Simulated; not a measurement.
# NaTcO4: convergence and level of theory in optics

Settings are changed, step by step, from a base run on NaTcO4.

Program: an electronic-structure code. Level of theory: DFT, PBE, plane-wave PAW, default files, scalar-relativistic, independent-particle optical response without local fields. Results are calculated unless marked as measured.

## (1) Set-up

The structure is tetragonal, space group I4_1/a (No. 88). Conventional cell: a = 5.295 Å, b = 5.295 Å, c = 11.747 Å, α = 90.00°, β = 90.00°, γ = 90.00°. Nearest to Tc lie 4 O at 1.72 Å. Nearest to Na lie 8 O at 2.51 to 2.60 Å. Nearest to O lie 1 Tc at 1.72 Å and 2 Na at 2.51 to 2.60 Å. Farther neighbours and most contacts between anions are not listed.

## (2) Spectrum

With the density converged, the vertical transitions are summed over the zone.

Contents of input.yaml:

```yaml
crystal:
  lattice:
    - [-2.64725, 2.64725, 5.8735]
    - [2.64725, -2.64725, 5.8735]
    - [2.64725, 2.64725, -5.8735]
  atoms:
    - { symbol: Tc, position: [0.5, 0.5, 0.0] }
    - { symbol: Tc, position: [0.25, 0.75, 0.5] }
    - { symbol: Na, position: [0.0, 0.0, 0.0] }
    - { symbol: Na, position: [0.75, 0.25, 0.5] }
    - { symbol: O, position: [0.56803, 0.96157, 0.86484] }
    - { symbol: O, position: [0.45319, 0.81803, 0.10646] }
    - { symbol: O, position: [0.09673, 0.70319, 0.13516] }
    - { symbol: O, position: [0.71157, 0.34673, 0.89354] }
    - { symbol: O, position: [0.18197, 0.28843, 0.63516] }
    - { symbol: O, position: [0.29681, 0.43197, 0.39354] }
    - { symbol: O, position: [0.65327, 0.54681, 0.36484] }
    - { symbol: O, position: [0.03843, 0.90327, 0.60646] }
kpoints:
  mp_grid: { grid: [6, 6, 6] }
scf:
  occupations: { method: fixed }
hamiltonian:
  xc: pbe
  pseudopotentials: { kind: paw }
output:
  optics:
    e_range: [0, 14]
    de: 0.05
    sigma: 0.1
    nscf_kmesh: { grid: [6, 6, 6] }
    bands: { spectra_wanted_up_to: 14 }
```

The run is started by

```sh
dft run input.yaml --threads 4 --pin off --max-ram 8192MiB --backend cpu --events-out ev --progress --plain --runs-dir out
```

Numbers of over 12 decimals in the logs are rounded to 6 here.

What it wrote:

```text
[...]
Crystal: 12 atoms, lattice volume = 164.644 Å³
Basis set: ecut = 500 eV, 4197 PW (Γ)
Bands: 60, of which v1, the nominal top of the filled ones, is band 48 counted from 1 (47 counted from 0)
[...]
Space group: I41/a (ITA 88), of the structure as read, at distance tolerance 5.5e-5 Å
k-points: 36 of 216
[...]
preconditioner: auto → Resta (q_TF=auto, 2.494 Å⁻¹)  ε∞=5.2  [insulator: Δε(μ)=2.852 eV  Ē_g=11.282 eV  n_scr=36 (ndim 8)  ℏωp=23.2 eV  f_vac=0.002  ε∞_Penn≈5.2]
[...]
SCF 1 converged in 13 iterations: F = -18308.739599 eV  dr2 = 4.58e-12
[...]
SCF converged after 13 iterations
Free energy (F): -18308.739599 eV
[...]
Fermi energy:    3.978101 eV
[...]
(head of the table of spectra)
# eps_inf(xx yy zz) = 5.107594 5.107594 5.046429
# eps_inf_bands = all
# eps_inf_summed_bands(xx yy zz) = 4.956508 4.956508 4.888966
# eps_inf_completed(xx yy zz) = 5.107594 5.107594 5.046429
# k_sum = mesh_cells
# eps2_relative_error = 0.0016
# eps_inf_relative_error = 0.0037
# f_sum_n_eff(xx yy zz) = 43.630082 43.630082 43.030708 of n_electrons = 96.000000
# f_sum_n_eff_momentum_only(xx yy zz) = 44.296682 44.296682 43.801710
# n_bands = 97
# n_bands_set_by = photon_energy
# valid_up_to_ev = 23.837032
# evaluated_top_ev = 93.600000
# all_electron_strengths = true
# band_completion = completed
# lanczos_steps = 10
# wanted_up_to_ev = 14.000000
# change_inside_cells = 0.0005 (estimated)
```

Run time: 87 s. Hardware: 4 threads of AMD EPYC 7R13 (Zen 3), shared host; peak memory 2.5 GiB.

Read-outs, printed or worked out from the files:

```
electronic dielectric constant ε∞, mean over x, y and z (by symmetry where fewer were run)                                                          : 5.087
absorption onset, first axis (α over 10⁴ cm⁻¹, or the direct gap if that lies higher)                                                               : 3.159 eV
main peak of Im epsilon, first axis                                                                                                                 : 3.768 eV
centre of weight of the strongest loss peak in the window                                                                                           : 8.766 eV
photocurrent from vertical transitions in a film 500 nm thick on a perfect mirror (two passes), AM1.5G, no front reflection, all carriers collected : 1.330 mA/cm²
least direct gap on the mesh                                                                                                                        : 2.889 eV
bands summed                                                                                                                                        : 97
spectra valid up to                                                                                                                                 : 23.84 eV
program's estimate of the k-sum error in Im epsilon                                                                                                 : 0.16 %
electrons in the f-sum                                                                                                                              : 43.63
```

The Im ε by photon energy; read off at these points:

```csv
photon energy (eV),E ∥ x or y,E ∥ z
2.750,5.8e-5,3.9e-5
3.000,0.0162,0.0213
3.250,0.827,2.22
3.500,3.81,9.12
3.750,11.4,8.06
4.000,8.73,6.82
4.250,6.32,5.79
4.500,5.89,4.74
4.750,2.79,2.76
5.000,1.88,1.57
5.250,2.13,2.04
5.500,2.19,2.36
5.750,3.09,4.46
6.000,3.27,4.41
6.250,3.72,2.74
6.500,4.00,3.91
6.750,5.88,4.36
7.000,6.99,4.75
7.250,6.88,3.88
7.450,8.74,5.45
7.500,8.73,5.87
7.650,7.38,6.60
7.750,6.31,6.24
8.000,5.58,5.14
8.250,2.90,3.28
8.500,0.730,2.54
8.750,0.392,0.582
9.000,1.01,1.81
9.250,2.25,3.69
9.500,3.43,3.75
9.750,2.97,2.69
10.000,2.76,2.13
10.250,2.01,1.97
10.500,1.61,1.48
10.750,0.954,1.41
11.000,0.679,0.982
11.250,0.693,0.925
11.500,0.807,0.953
11.750,0.865,0.982
12.000,0.917,1.03
12.250,0.939,1.07
12.500,0.964,1.05
12.750,1.00,0.968
13.000,1.01,0.893
13.250,0.999,0.932
13.500,0.981,0.875
13.750,1.02,0.978
14.000,1.03,1.14
```

## (3) Functional LDA

Another local or semilocal functional on the same cell shows how much of the result is the choice of functional.

This step: DFT, LDA, plane-wave PAW, default files, scalar-relativistic, independent-particle optical response without local fields.

input.yaml: that of step 2 with these lines changed.

```diff
@@ -23,3 +23,3 @@
 hamiltonian:
-  xc: pbe
+  xc: lda
   pseudopotentials: { kind: paw }
```

What it wrote:

```text
[...]
Crystal: 12 atoms, lattice volume = 164.644 Å³
Basis set: ecut = 500 eV, 4197 PW (Γ)
Bands: 60, of which v1, the nominal top of the filled ones, is band 48 counted from 1 (47 counted from 0)
[...]
k-points: 36 of 216
[...]
SCF 1 converged in 13 iterations: F = -17936.826868 eV  dr2 = 1.95e-12
[...]
SCF converged after 13 iterations
Free energy (F): -17936.826868 eV
[...]
Fermi energy:    3.607988 eV
[...]
(head of the table of spectra)
# eps_inf(xx yy zz) = 5.207318 5.207318 5.157259
# eps_inf_bands = all
# eps_inf_summed_bands(xx yy zz) = 5.055576 5.055576 4.999065
# eps_inf_completed(xx yy zz) = 5.207318 5.207318 5.157259
# k_sum = mesh_cells
# eps2_relative_error = 0.0014
# eps_inf_relative_error = 0.0037
# f_sum_n_eff(xx yy zz) = 43.706410 43.706410 43.114227 of n_electrons = 96.000000
# f_sum_n_eff_momentum_only(xx yy zz) = 44.600085 44.600085 44.110619
# n_bands = 97
# n_bands_set_by = photon_energy
# valid_up_to_ev = 23.490170
# evaluated_top_ev = 93.050000
# all_electron_strengths = true
# band_completion = completed
# lanczos_steps = 10
# wanted_up_to_ev = 14.000000
# change_inside_cells = 0.0004 (estimated)
```

Run time: 86 s. Hardware: 4 threads; peak memory 2.6 GiB.

This step gave:

* electronic dielectric constant ε∞, mean over x, y and z (by symmetry where fewer were run): 5.191
* absorption onset, first axis (α over 10⁴ cm⁻¹, or the direct gap if that lies higher): 3.114 eV
* main peak of Im epsilon, first axis: 3.750 eV
* centre of weight of the strongest loss peak in the window: 8.717 eV
* photocurrent from vertical transitions in a film 500 nm thick on a perfect mirror (two passes), AM1.5G, no front reflection, all carriers collected: 1.505 mA/cm²
* least direct gap on the mesh: 2.834 eV
* spectra valid up to: 23.49 eV
* program's estimate of the k-sum error in Im epsilon: 0.14 %
* electrons in the f-sum: 43.71

The runs together, line E ∥ x or y. Im ε, E ∥ x or y against photon energy; read off at these points:

```csv
photon energy (eV),base run,functional LDA
2.50,0,0
3.00,0.0162,0.0299
3.50,3.81,4.18
3.75,11.4,11.5
4.00,8.73,8.48
4.50,5.89,5.62
5.00,1.88,1.78
5.50,2.19,2.80
6.00,3.27,3.69
6.50,4.00,4.67
7.00,6.99,6.87
7.50,8.73,8.45
8.00,5.58,5.23
8.50,0.730,0.808
9.00,1.01,1.58
9.50,3.43,3.17
10.00,2.76,2.45
10.50,1.61,1.49
11.00,0.679,0.795
11.50,0.807,0.941
12.00,0.917,0.990
12.50,0.964,1.07
13.00,1.01,1.03
13.50,0.981,1.07
14.00,1.03,1.12
```

ε∞ goes from 5.09 to 5.19, the least direct gap goes from 2.89 to 2.83 eV, the onset goes from 3.16 to 3.11 eV and the main peak goes from 3.77 to 3.75 eV, at about the same cost.

## (4) Functional r2SCAN

r2SCAN is a meta-GGA; through the kinetic-energy density it tends to open gaps somewhat over a GGA.

This step: DFT, r2SCAN, plane-wave PAW, default files, scalar-relativistic, independent-particle optical response without local fields.

input.yaml: that of step 3 with these lines changed.

```diff
@@ -23,3 +23,3 @@
 hamiltonian:
-  xc: lda
+  xc: r2scan
   pseudopotentials: { kind: paw }
```

What it wrote:

```text
[...]
Crystal: 12 atoms, lattice volume = 164.644 Å³
Basis set: ecut = 500 eV, 4197 PW (Γ), exchange–correlation on 216×216×216 points (64 copies of the dense FFT grid, shifted against one another)
Bands: 60, of which v1, the nominal top of the filled ones, is band 48 counted from 1 (47 counted from 0)
[...]
k-points: 36 of 216
[...]
SCF 1 converged in 13 iterations: F = -18345.608069 eV  dr2 = 3.29e-12
[...]
SCF converged after 13 iterations
Free energy (F): -18345.608069 eV
[...]
Fermi energy:    3.530095 eV
[...]
(head of the table of spectra)
# eps_inf(xx yy zz) = 4.762495 4.762495 4.692433
# eps_inf_bands = all
# eps_inf_summed_bands(xx yy zz) = 4.610256 4.610256 4.534339
# eps_inf_completed(xx yy zz) = 4.762495 4.762495 4.692433
# k_sum = mesh_cells
# eps2_relative_error = 0.0017
# eps_inf_relative_error = 0.0037
# f_sum_n_eff(xx yy zz) = 44.685314 44.685314 44.051955 of n_electrons = 96.000000
# f_sum_n_eff_momentum_only(xx yy zz) = 41.893280 41.893280 41.404125
# n_bands = 96
# n_bands_set_by = photon_energy
# valid_up_to_ev = 24.914996
# evaluated_top_ev = 96.550000
# all_electron_strengths = true
# band_completion = completed
# lanczos_steps = 10
# wanted_up_to_ev = 14.000000
# change_inside_cells = 0.0006 (estimated)
```

The job ended after 2.3 min (4 threads; peak memory 3 GiB; 8.5 min of CPU time).

Numbers from this step:

| Quantity | Value |
| --- | --- |
| electronic dielectric constant ε∞, mean over x, y and z (by symmetry where fewer were run) | 4.739 |
| absorption onset, first axis (α over 10⁴ cm⁻¹, or the direct gap if that lies higher) | 3.430 eV |
| main peak of Im epsilon, first axis | 4.044 eV |
| centre of weight of the strongest loss peak in the window | 9.218 eV |
| photocurrent from vertical transitions in a film 500 nm thick on a perfect mirror (two passes), AM1.5G, no front reflection, all carriers collected | 0.6226 mA/cm² |
| least direct gap on the mesh | 3.163 eV |
| bands summed | 96 |
| spectra valid up to | 24.91 eV |
| program's estimate of the k-sum error in Im epsilon | 0.17 % |
| electrons in the f-sum | 44.69 |

The runs together, line E ∥ x or y. Table of Im ε, E ∥ x or y by photon energy; read off at these points:

```csv
photon energy (eV),base run,functional r2SCAN
2.750,5.8e-5,0
3.000,0.0162,1.9e-5
3.250,0.827,0.0109
3.500,3.81,0.520
3.750,11.4,3.28
4.000,8.73,10.4
4.050,8.46,10.7
4.250,6.32,8.43
4.500,5.89,6.73
4.750,2.79,6.12
5.000,1.88,2.89
5.250,2.13,1.93
5.500,2.19,2.05
5.750,3.09,1.38
6.000,3.27,2.30
6.250,3.72,2.94
6.500,4.00,3.13
6.750,5.88,3.52
7.000,6.99,4.10
7.250,6.88,5.87
7.450,8.74,6.71
7.500,8.73,6.55
7.750,6.31,7.65
7.850,5.78,8.44
8.000,5.58,7.82
8.250,2.90,5.82
8.500,0.730,5.05
8.750,0.392,1.85
9.000,1.01,0.443
9.250,2.25,0.345
9.500,3.43,0.950
9.750,2.97,2.15
10.000,2.76,3.16
10.250,2.01,2.99
10.500,1.61,2.90
10.750,0.954,2.11
11.000,0.679,1.66
11.250,0.693,0.942
11.500,0.807,0.649
11.750,0.865,0.601
12.000,0.917,0.662
12.250,0.939,0.794
12.500,0.964,0.880
12.750,1.00,0.833
13.000,1.01,0.840
13.250,0.999,0.942
13.500,0.981,0.964
13.750,1.02,0.972
14.000,1.03,0.959
```

ε∞ goes from 5.09 to 4.74, the least direct gap goes from 2.89 to 3.16 eV, the onset goes from 3.16 to 3.43 eV and the main peak goes from 3.77 to 4.04 eV, at 1.6 times the base run's time.

## (5) Static response with local fields, r2SCAN

A static field by perturbation theory: the induced potential is included, and the Born charges come with it.

This step: DFT, r2SCAN, plane-wave PAW, default files, scalar-relativistic, static field response by perturbation theory with local fields.

input.yaml: that of step 4 with these lines changed.

```diff
@@ -25,8 +25,2 @@
   pseudopotentials: { kind: paw }
-output:
-  optics:
-    e_range: [0, 14]
-    de: 0.05
-    sigma: 0.1
-    nscf_kmesh: { grid: [6, 6, 6] }
-    bands: { spectra_wanted_up_to: 14 }
+dielectric: {}
```

What it wrote:

```text
[...]
Crystal: 12 atoms, lattice volume = 164.644 Å³
Basis set: ecut = 500 eV, 4197 PW (Γ), exchange–correlation on 240×240×240 points (64 copies of the dense FFT grid, shifted against one another)
Bands: 60, of which v1, the nominal top of the filled ones, is band 48 counted from 1 (47 counted from 0)
[...]
k-points: 112 of 216 (irreducible under 1 space group operation, time reversal used)
[...]
SCF 1 converged in 11 iterations: F = -18345.608069 eV  dr2 = 4.82e-11
[...]
DFPT response loops at Γ: preconditioner auto → Resta (q_TF=auto, 2.494 Å⁻¹)  ε∞=4.4 (no band partly filled); β = 1.00, the filter's whole step (`scf.mixing.beta` (0.50) is not read by the response loops at its default; to damp them type it under 1.00, their step now; it binds the ground state too); Broyden in place of MSR1
SCF converged after 11 iterations
Free energy (F): -18345.608069 eV
[...]
Fermi energy:    3.530093 eV
[...]
ε∞ (high-frequency dielectric tensor):
[...]
```

Run time: 8.9 min. Hardware: 4 threads; peak memory 6.7 GiB.

This step gave:

| Property | Result |
| --- | --- |
| electronic dielectric constant ε∞, mean over x, y and z (by symmetry where fewer were run) | 3.052 |

ε∞ with local fields:

```
2.97 0.00 0.00
0.00 2.97 0.00
0.00 0.00 3.21
```

Diagonal elements. Born, by row:

```csv
atom,Z*xx (e),Z*yy (e),Z*zz (e)
Tc1,3.248,3.248,4.073
Tc2,3.248,3.248,4.073
Na3,1.409,1.409,1.263
Na4,1.409,1.409,1.263
O5,-0.923,-1.405,-1.334
O6,-1.405,-0.923,-1.334
O7,-0.923,-1.405,-1.334
O8,-1.405,-0.923,-1.334
O9,-0.923,-1.405,-1.334
O10,-1.405,-0.923,-1.334
O11,-0.923,-1.405,-1.334
O12,-1.405,-0.923,-1.334
```

The principal values of the ε∞ with local fields are 2.97, 2.97 and 3.21.

## (6) Runs side by side

Missteps, static runs and runs along another axis are left out of this table.

Times are for 4 threads of AMD EPYC 7R13 (Zen 3), shared host. The series side by side:

```csv
no.,run,"electronic dielectric constant ε∞, mean over x, y and z (by symmetry where fewer were run)",least direct gap on the mesh (eV),"absorption onset, first axis (α over 10⁴ cm⁻¹, or the direct gap if that lies higher) (eV)","main peak of Im epsilon, first axis (eV)",time,memory (GiB)
1,spectrum,5.087,2.889,3.159,3.768,87 s,2.5
2,functional LDA,5.191,2.834,3.114,3.750,86 s,2.6
3,functional r2SCAN,4.739,3.163,3.430,4.044,2.3 min,3.0
```

## (7) What came out

| Property | Result |
| --- | --- |
| electronic dielectric constant ε∞, mean over x, y and z (by symmetry where fewer were run) (independent particles) | 5.09 |
| absorption onset, first axis (α over 10⁴ cm⁻¹, or the direct gap if that lies higher) | 3.16 eV |
| main peak of Im epsilon, first axis | 3.77 eV |
| centre of weight of the strongest loss peak in the window, first axis | 8.77 eV |
| photocurrent from vertical transitions in a film 500 nm thick on a perfect mirror (two passes), AM1.5G, no front reflection, all carriers collected | 1.33 mA/cm² |
| electronic dielectric constant ε∞, mean over x, y and z (by symmetry where fewer were run) (static response with local fields, r2SCAN) | 3.05 |

What this shows: ε∞ moves most in “functional r2SCAN” (-7 %) and “functional LDA” (+2 %). The absorption coefficient passes 10⁴ cm⁻¹ at 3.16 eV, inside the visible range. Across the runs of step 6 the electronic dielectric constant ε∞, mean over x, y and z (by symmetry where fewer were run) runs from 4.74 (functional r2SCAN) to 5.19 (functional LDA), while the wall time spans a factor of 1.6. In the base spectrum excitons and phonon-assisted transitions are missing, and so are local fields; PBE gaps are as a rule too small, which pulls the onset down and ε∞ up. In the base run ε includes the program's bounded estimate of what the bands above those summed add.

[Logs are printed without paths, hosts, clocks, repeated set-up lines and the standing remarks that a program may print on its own settings, such as how far it seeks lower states.]

[Hosts, paths, dates, database ids (printed as entryN), source tags and the programs' standing remarks are cut or masked in the printed files.]
